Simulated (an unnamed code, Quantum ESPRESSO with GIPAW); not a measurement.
# From a field gradient to a quadrupolar line: 67Zn in ZnCl2

A plane-wave PAW calculation (LDA, the unnamed code) gives this electric field gradient, in 10²¹ V/m² and Cartesian axes, at one Zn site of ZnCl2 (atom 1; ZnCl6; site symmetry -3m):

```
     -1.1215        0.0000        0.0000
      0.0000       -1.1215        0.0000
      0.0000        0.0000        2.2430
```

67Zn has spin 5/2, Q = 0.122 barn and |γ|/2π = 2.6694 MHz/T. The cell is the R-3m form of a database entry, atoms relaxed, static and at 0 K. 

**Task.** Find C_Q, η_Q and ν_Q, and the shift and width of the central transition under fast MAS at 9.4 T and 18.8 T.

1. The tensor is symmetric and traceless. Its eigenvalues, ordered by size, are V_xx = -1.1215, V_yy = -1.1215 and V_zz = 2.2430.

2. η_Q = (V_xx − V_yy)/V_zz = 0.000.

3. C_Q = eQV_zz/h. One unit of 10²¹ V/m² with one barn gives 24.18 MHz, so C_Q = 24.18 × 0.122 × 2.2430 = 6.617 MHz. A spectrum shows its size, not its sign.

4. ν_Q = 3C_Q/[2I(2I−1)] = 0.993 MHz in size, and P_Q = |C_Q|√(1 + η²/3) = 6.617 MHz.

5. The resonances lie at ν0 = 25.09 and 50.18 MHz, so ν_Q/ν0 is 0.040 at most and second order holds. The centre of gravity moves by δ_Q = −(3/40)(P_Q/ν0)² F × 10⁶ ppm, with F = [I(I+1) − 3/4]/[I²(2I−1)²] = 0.08: -417 ppm at 9.4 T and -104 ppm at 18.8 T.

6. Summing the second-order term over orientations gives a full width of 894 ppm (22 kHz) and 223 ppm (11 kHz). In ppm both fall as 1/B²: (9.4/18.8)² = 0.250. The spinning rate must pass the static width for this shape to show cleanly.

Measured cost: 3.7 s on 2 threads of Arm Neoverse N1, shared host (unnamed code, SCF and fields at the nuclei, LDA, ZnCl2, 3 atoms, k-mesh 6×6×6, cutoff 420 eV).

[Banner, clock, file and message-heading lines were taken out of the pw.x and gipaw.x logs.]

[Logs are printed without paths, hosts, clocks, repeated set-up lines and the standing remarks that a program may print on its own settings, such as how far it seeks lower states.]

[Hosts, paths, dates, database ids (printed as entryN), source tags and the programs' standing remarks are cut or masked in the printed files.]

[This study's Quantum ESPRESSO runs used a patched development version (8.0dev).]
